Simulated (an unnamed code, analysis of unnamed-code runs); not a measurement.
# Al3GaN4 (Pm), V_N hop (3.1 Å): barriers by charge state

Aim: compare the barrier of one jump in Al3GaN4 (Pm) across charge states. The case: V_N hop (3.1 Å), in a cell of 96 host atoms with 1 N taken out.

Main program and level: analysis of the unnamed code runs 0.2.0; migration barriers of one hop by charge state from climbing-image bands, PBEsol; no image-charge correction, which largely cancels along a path.

### 1. Set-up

The cell holds 95 atoms: 36 Al, 12 Ga and 47 N. Its edges and angles: a = 10.087 Å, b = 9.390 Å, c = 10.836 Å, α = 90.0°, β = 90.0°, γ = 90.0°. It derives from Al3GaN4 (space group Pm). Nearest the centre at fractional (0.437, 0.500, 0.502): Al66 at 1.12 Å, N23 at 1.54 Å, Al25 at 2.08 Å, Al75 at 2.45 Å, Al90 at 2.45 Å, N32 at 2.67 Å, N48 at 2.67 Å, N84 at 2.69 Å.

The cell's shortest repeat is 9.4 Å.

### 2. The bands

Climbing-image bands with the unnamed code at one point at (¼, ¼, ¼), on 1 × NVIDIA GB200 with 32 threads of Arm Neoverse V2, shared host:

| charge | moment (μB) | images | iterations | energies along the band (eV) | time |
| --- | --- | --- | --- | --- | --- |
| +3 | 0 | 5 | 9 | 0.00, 1.02, 2.42, 1.56, 0.67, -0.06, -0.82 | 22 s |
| 0 | 1 | 5 | 12 | 0.00, 0.14, 1.72, 2.51, 1.10, 0.04, -1.17 | 47 s |

### 3. Barriers and rates

Arrhenius rates with an assumed prefactor of 1e13 per second. The hop rate by temperature:

| temperature (K) | charge +3 (1/s) | charge +0, moment 1 (1/s) |
| --- | --- | --- |
| 200 | 9.1e-49 | 6.4e-51 |
| 300 | 2.0e-28 | 7.4e-30 |
| 400 | 3.0e-18 | 2.5e-19 |
| 600 | 4.5e-8 | 8.6e-9 |
| 800 | 0.00549 | 0.00159 |
| 1000 | 6.19 | 2.29 |

### 4. Outcome

```yaml
barrier_at_charge_plus_3: 2.42 eV
barrier_at_charge_0_1_mu_b: 2.51 eV
```

In words: The barrier is lowest at charge +3 (2.42 eV) and highest at 0 (2.51 eV). No image-charge correction is applied. The order of the top as a saddle was not checked for all atoms, so a bent path could be lower. Limits: one k-point off the zone centre stands for the whole zone.

[Logs are printed without paths, hosts, clocks, repeated set-up lines and the standing remarks that a program may print on its own settings, such as how far it seeks lower states.]

[Hosts, paths, dates, database ids (printed as entryN), source tags and the programs' standing remarks are cut or masked in the printed files.]
